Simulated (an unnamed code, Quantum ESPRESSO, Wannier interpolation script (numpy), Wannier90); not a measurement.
# Spin Hall response of Cd, part 2 of 2

How well does Cd turn a charge current into a spin current?

Quantum ESPRESSO and Wannier90; PBE, plane waves, spinors with spin–orbit coupling; Wannier interpolation.

So far. Step 2 (Self-consistent run): The run, held to time reversal, converged; its Fermi energy lies at 14.73 eV on this program's zero.

## (7) Check of the interpolation

Level of this step: PBE plane-wave DFT on spinors with spin-orbit coupling, PseudoDojo norm-conserving fully relativistic potentials; Wannier interpolation (Wannier90).

Before any sum the model is held against the path.

The input, w.win:

```
(the same file with)
geninterp = true
```

Command:

```sh
OMP_NUM_THREADS=1 postw90.x w > geninterp.out
```

The program printed:

```text
[excerpt: banners, tables of k-points and intermediate centres left out]
                                    SYSTEM
                                    ------
                              Lattice Vectors (Ang)
                    a_1     2.978870   0.000000   0.000000
                    a_2    -1.489435   2.579777   0.000000
                    a_3     0.000000   0.000000   5.617650
                   Unit Cell Volume:      43.17063  (Ang^3)
                        Reciprocal-Space Vectors (Ang^-1)
                    b_1     2.109251   1.217777  -0.000000
                    b_2     0.000000   2.435554   0.000000
                    b_3     0.000000  -0.000000   1.118472
 *----------------------------------------------------------------------------*
 |   Site       Fractional Coordinate          Cartesian Coordinate (Ang)     |
 +----------------------------------------------------------------------------+
 | cd   1   0.33333   0.66667   0.25000   |   -0.00000   1.71985   1.40441    |
 | cd   2   0.66667   0.33333   0.75000   |    1.48944   0.85993   4.21324    |
 *----------------------------------------------------------------------------*
 *-------------------------------- POSTW90 -----------------------------------*
 |  Number of Wannier Functions               :                36             |
 |  Number of electrons per state             :                 1             |
 |  Scissor shift applied to conduction bands :             0.000             |
 |  Number of valence bands                   :       not defined             |
 |  Fermi energy (eV)                         :             0.000             |
 |  Output verbosity (1=low, 5=high)          :                 1             |
 |  Timing Level (1=low, 5=high)              :                 1             |
[... cut ...]
 *----------------------------------------------------------------------------*
 *----------------------------------------------------------------------------*
 *------------------------Generic Band Interpolation--------------------------*
 |  Compute Properties at given k-points      :                 T             |
 |  Calculate band gradients                  :                 F             |
 |  Write data into a single file             :                 T             |
 *----------------------------------------------------------------------------*
 *---------------------------------- K-MESH ----------------------------------*
 +----------------------------------------------------------------------------+
 |                    Distance to Nearest-Neighbour Shells                    |
 |                    ------------------------------------                    |
 |          Shell             Distance (Ang^-1)          Multiplicity         |
 |          -----             -----------------          ------------         |
 +----------------------------------------------------------------------------+
 | The b-vectors are chosen automatically                                     |
 | The following shells are used:                       1,  2                 |
 +----------------------------------------------------------------------------+
 |                        Shell   # Nearest-Neighbours                        |
 |                        -----   --------------------                        |
 |                          1               2                                 |
 |                          2               6                                 |
 +----------------------------------------------------------------------------+
 | Completeness relation is fully satisfied [Eq. (B1), PRB 56, 12847 (1997)]  |
 +----------------------------------------------------------------------------+
 |                  b_k Vectors (Ang^-1) and Weights (Ang^2)                  |
 |                  ----------------------------------------                  |
 |            No.         b_k(x)      b_k(y)      b_k(z)        w_b           |
 |            ---        --------------------------------     --------        |
 +----------------------------------------------------------------------------+
 |                           b_k Directions (Ang^-1)                          |
 |                           -----------------------                          |
 |            No.           x           y           z                         |
 |            ---        --------------------------------                     |
 +----------------------------------------------------------------------------+
 Reading restart information from file w.chk :
 written on   at 21:12:17 ... done
 *---------------------------------------------------------------------------*
 |                      Generic Band Interpolation routines                  |
 *---------------------------------------------------------------------------*
 |                                All done.                                  |
 *---------------------------------------------------------------------------*
 *===========================================================================*
 *===========================================================================*
 All done: postw90 exiting
```

Hardware: 1 MPI rank of Arm Neoverse V1, shared host.

Wannier model against the run's bands. Electronic bands along the path, in eV, zero at the Fermi level; # counts the bands kept:

| point | #1 | #2 | #3 | #4 | #5 | #6 | #7 | #8 |
| --- | --- | --- | --- | --- | --- | --- | --- | --- |
| Γ | -8.14 | -8.14 | -2.92 | -2.92 | -2.88 | -2.88 | 12.09 | 12.09 |
| halfway | -7.15 | -7.15 | -1.87 | -1.87 | -0.97 | -0.97 | 7.12 | 7.12 |
| M | -2.24 | -2.24 | -1.70 | -1.70 | 2.17 | 2.17 | 3.26 | 3.26 |
| halfway | -1.49 | -1.49 | -1.24 | -1.24 | 2.74 | 2.74 | 3.61 | 3.61 |
| K | 0.32 | 0.32 | 0.39 | 0.39 | 0.66 | 0.66 | 4.54 | 4.54 |
| halfway | -6.47 | -6.47 | -1.39 | -1.39 | -0.16 | -0.16 | 6.93 | 6.93 |
| Γ | -8.14 | -8.14 | -2.92 | -2.92 | -2.88 | -2.88 | 12.09 | 12.09 |
| halfway | -8.17 | -8.17 | -5.33 | -5.33 | 0.03 | 0.03 | 9.67 | 9.67 |
| A | -7.30 | -7.30 | -7.30 | -7.30 | 4.58 | 4.58 | 4.58 | 4.58 |
| halfway | -5.64 | -5.64 | -5.64 | -5.64 | 6.09 | 6.09 | 6.09 | 6.09 |
| L | -1.30 | -1.30 | -1.30 | -1.30 | 0.14 | 0.14 | 0.14 | 0.14 |

The same for DFT:

| point | #1 | #2 | #3 | #4 | #5 | #6 | #7 | #8 |
| --- | --- | --- | --- | --- | --- | --- | --- | --- |
| Γ | -8.14 | -8.14 | -2.92 | -2.92 | -2.88 | -2.88 | 10.49 | 10.49 |
| M | -2.21 | -2.21 | -1.71 | -1.71 | 2.08 | 2.08 | 3.15 | 3.15 |
| K | 0.12 | 0.12 | 0.20 | 0.20 | 0.54 | 0.54 | 4.46 | 4.46 |
| Γ | -8.14 | -8.14 | -2.92 | -2.92 | -2.88 | -2.88 | 10.49 | 10.49 |
| A | -7.23 | -7.23 | -7.23 | -7.23 | 3.82 | 3.82 | 3.82 | 3.82 |
| L | -1.42 | -1.42 | -1.42 | -1.42 | 0.23 | 0.23 | 0.23 | 0.23 |

The first set of electronic bands as a text plot (rows in eV, shown from -8.0 to 3.8 only):

```
    3.6 |             * *****     *
    3.1 |         * ****   *   ***
    2.6 |               *** *   **                *           *
    2.1 |             **          *
    1.6 |          ***       * ***               *
    1.1 |          *           *                               *
    0.6 |         *           *   ***
    0.1 |          *         **                 *               *
   -0.4 |       **          *      ****
   -0.8 |      *  * **     *           *
   -1.3 |     * **      ***    *     ** **     *                *
   -1.8 |   ** *      ****             *      *                *
   -2.3 |  ****       **                ***
   -2.8 |***                    **        ****
   -3.3 |           **                                        *
   -3.8 |                                     *             **
   -4.3 |          *              *            *
   -4.8 |                                                  *
   -5.3 |         *                **           *
   -5.8 |                                                 *
   -6.3 |       **                   **          *      **
   -6.8 |                                         *   **
   -7.3 |      *                       *           ***
   -7.8 |     *                         **       **
         Γ            M       K              Γ     A            L
```

This step gave:

```
miss along the path near the Fermi energy, r.m.s.  : 0.1219 eV
miss along the path near the Fermi energy, largest : 0.3368 eV
```

## (8) Interpolation on dense meshes

Now the model is summed over the zone. Several meshes show the convergence; the finer ones use the symmetry of the state to skip equivalent points.

A script takes Wannier90's subspace and gauge as they are, with no iterations of its own, and reads the exact spin matrices. Pairs of states closer than 0.02 eV are damped in the spin and orbital sums (the key broadening serves the optics alone). Meshes are rounded to multiples of the Wannier mesh, and the results are averaged over the point group, which imposes its zeros and equalities. The key l_leaves_out drops the listed p shells from the orbital operator. 

The input, berry.in:

```
seed = w
model = wannier90
reduce_mesh = true
fermi_energy = 14.72571
temperature = 300
threads = 2
electrons = 24
meshes = 25 25 15  50 50 30  75 75 45
outer_window = 4.62 44.44
frozen_window = 4.62 17.73
l_leaves_out = 2 5  # p shells of the metals
broadening = 0.05
```

Command:

```sh
python berry.py berry.in
```

The program printed:

```text
Wannier interpolation of Berry-phase quantities

 bands 74, functions 36, k-points 75 (5 5 3), neighbours 8
 states in the outer window: 62 to 72; frozen: 24 to 28
 subspace: Omega_I = 27.3134 A^2 [...]; least singular value of the projections 2.81e-01; [...]; share on the trial orbitals 0.9781
 total spread 47.0139 A^2
   n      centre (A)                     spread (A^2)
   1    0.0000    1.7199    1.4044     2.1777
   2    0.0000    1.7199    1.4044     2.1777
   3    0.0000    1.7199    1.4044     2.3068
   4    0.0000    1.7199    1.4044     2.3068
   5    0.0000    1.7430    1.4044     2.1404
   6    0.0000    1.7430    1.4044     2.1404
[...]
sums are averaged over 48 operations of the point group (24 with time reversal)
 Fermi level of the model for 24 electrons at 300 K: 14.8458 eV (+120 meV from the typed one)
 model ready after 8 s

 anomalous Hall conductivity at the Fermi level (S/cm)
   mesh            T = 0: yz          zx          xy    |  T: yz          zx          xy       seconds   points summed
   25   25   15          0.0         0.0         0.0  |         0.0         0.0         0.0      15.1      9375
   50   50   30          0.0         0.0         0.0  |         0.0         0.0         0.0      10.1      6300
   75   75   45          0.0         0.0         0.0  |         0.0         0.0         0.0      25.7     16200
 mesh 25 25 15: spin Hall z:xy x:yz y:zx     -91.0       3.3     -10.1; orbital    -111.2    -240.8    -250.3; Nernst   0.000   0.000   0.000
 mesh 50 50 30: spin Hall z:xy x:yz y:zx     -99.9       0.7     -10.3; orbital    -109.7    -240.4    -252.4; Nernst   0.000   0.000   0.000
 mesh 75 75 45: spin Hall z:xy x:yz y:zx     -76.7      -5.2      -7.0; orbital    -102.6    -240.5    -254.3; Nernst   0.000   0.000   0.000
 largest part removed by the averaging on the shifted mesh 25 25 15 (noise of model and mesh): ahc 0, shc 22, ohc 7

 at the Fermi level, T = 300 K: states below 24.000, density of states 0.487 /eV a cell
[...]
plasma energies xx yy zz (eV):    8.201    8.201    8.675
[...]
spin Hall conductivity ((hbar/e) S/cm); rows current, columns field
   x         0.0        0.0        0.0
             0.0        0.0       -5.2
             0.0        7.0        0.0
   y         0.0        0.0        5.2
             0.0        0.0        0.0
            -7.0        0.0        0.0
   z         0.0      -76.7        0.0
            76.7        0.0        0.0
             0.0        0.0        0.0
 orbital (atom-centred) Hall conductivity ((hbar/e) S/cm); rows current, columns field
   x         0.0        0.0        0.0
             0.0        0.0     -240.5
             0.0      254.3        0.0
   y         0.0        0.0      240.5
             0.0        0.0        0.0
          -254.3        0.0        0.0
   z         0.0     -102.6        0.0
           102.6        0.0        0.0
             0.0        0.0        0.0
[...]
done after 59 s
```

The job ended after 60 s (2 threads; peak memory 0.42 GiB).

The model misses the run's bands near the Fermi energy by more than 50 meV r.m.s. or 400 meV, so its sums are not taken as properties.

This step gave:

```
least singular value of the projections            : 0.2808
miss along the path near the Fermi energy, r.m.s.  : 0.1219 eV
miss along the path near the Fermi energy, largest : 0.3368 eV
```

## (9) Spin Hall conductivity by postw90

postw90 gives one component by its own formula, as a check of size and sign.

The input, w.win:

```
(the same file with)
berry = true
berry_task = shc
shc_method = qiao
berry_kmesh = 15 15 9
shc_alpha = 1
shc_beta = 2
shc_gamma = 3
kubo_adpt_smr = false
kubo_smr_fixed_en_width = 0.05
fermi_energy_min = 13.7257
fermi_energy_max = 15.7257
fermi_energy_step = 0.1
```

Command:

```sh
OMP_NUM_THREADS=1 mpirun -n 2 postw90.x w > shc.out
```

The program printed:

```text
[excerpt: banners, tables of k-points and intermediate centres left out]
                                    SYSTEM
                                    ------
                              Lattice Vectors (Ang)
                    a_1     2.978870   0.000000   0.000000
                    a_2    -1.489435   2.579777   0.000000
                    a_3     0.000000   0.000000   5.617650
                   Unit Cell Volume:      43.17063  (Ang^3)
                        Reciprocal-Space Vectors (Ang^-1)
                    b_1     2.109251   1.217777  -0.000000
                    b_2     0.000000   2.435554   0.000000
                    b_3     0.000000  -0.000000   1.118472
 *----------------------------------------------------------------------------*
 |   Site       Fractional Coordinate          Cartesian Coordinate (Ang)     |
 +----------------------------------------------------------------------------+
 | cd   1   0.33333   0.66667   0.25000   |   -0.00000   1.71985   1.40441    |
 | cd   2   0.66667   0.33333   0.75000   |    1.48944   0.85993   4.21324    |
 *----------------------------------------------------------------------------*
 *-------------------------------- POSTW90 -----------------------------------*
 |  Number of Wannier Functions               :                36             |
 |  Number of electrons per state             :                 1             |
 |  Scissor shift applied to conduction bands :             0.000             |
 |  Number of valence bands                   :       not defined             |
 |  Fermi energy     :      21 steps from   13.726 to   15.726 eV             |
 |  Output verbosity (1=low, 5=high)          :                 1             |
 |  Timing Level (1=low, 5=high)              :                 1             |
[... cut ...]
 +----------------------------------------------------------------------------+
 | Completeness relation is fully satisfied [Eq. (B1), PRB 56, 12847 (1997)]  |
 +----------------------------------------------------------------------------+
 |                  b_k Vectors (Ang^-1) and Weights (Ang^2)                  |
 |                  ----------------------------------------                  |
 |            No.         b_k(x)      b_k(y)      b_k(z)        w_b           |
 |            ---        --------------------------------     --------        |
 +----------------------------------------------------------------------------+
 |                           b_k Directions (Ang^-1)                          |
 |                           -----------------------                          |
 |            No.           x           y           z                         |
 |            ---        --------------------------------                     |
 +----------------------------------------------------------------------------+
 Reading restart information from file w.chk :
 written on   at 21:12:17 ... done
 Reading overlaps from w.mmn in get_AA_R
 Reading spin matrices from w.spn in get_SS_R : Created
 Reading spin matrices from w.spn in get_SHC_R : Created
 Reading overlaps from w.mmn in get_SHC_R
 Properties calculated in module  b e r r y
   * Spin Hall Conductivity
     Qiao's SHC (Phys.Rev.B 98.214402)
     Fermi energy scan
 Calculation started
 Interpolation grid: 15 15 9
 Using fixed smearing
       fixed smearing width    0.050 eV
 Output data files related to Spin Hall conductivity:
   * w-shc-fermiscan.dat
 All done: postw90 exiting
```

T = 0 K, mesh [15, 15, 9]. The spin Hall conductivity, z:xy by shift of the Fermi energy, zero at the Fermi energy typed for the model:

| shift of the Fermi energy (eV) | spin Hall conductivity, z:xy ((hbar/e) S/cm) |
| --- | --- |
| -1.000 | -197 |
| -0.900 | -1226 |
| -0.800 | -4.3 |
| -0.700 | -5.7 |
| -0.600 | -3628 |
| -0.500 | -22.6 |
| -0.400 | -22.7 |
| -0.300 | -33.1 |
| -0.200 | -34.9 |
| -0.100 | -35.8 |
| 0.000 | -38.6 |
| 0.100 | -38.7 |
| 0.200 | -56.1 |
| 0.300 | -56.7 |
| 0.400 | 7574 |
| 0.500 | 541 |
| 0.600 | 8227 |
| 0.700 | 593 |
| 0.800 | 98.3 |
| 0.900 | 5044 |
| 1.000 | 316 |

The scan is centred on the Fermi energy typed for the model. At zero temperature and on this coarse mesh it is a rough check.

## (10) Results

```yaml
hall_conductivities: none obtained
```

**Reading.** No Hall value is taken from this chain: the model missed its limits, as told above.

[Logs and program files are shortened in this print: banners, set-up blocks, solver, clock and traceback lines can be left out without a mark of their own.]

[Logs are printed without paths, hosts, clocks, repeated set-up lines and the standing remarks that a program may print on its own settings, such as how far it seeks lower states.]

[Hosts, paths, dates, database ids (printed as entryN), source tags and the programs' standing remarks are cut or masked in the printed files.]

[Where a cell is said to come from a database of computed structures, the database is the Materials Project.]

[Lattice constants of own cells that a recipe calls measured were typed without a cited source.]

[This study's Quantum ESPRESSO runs used version 7.5.]
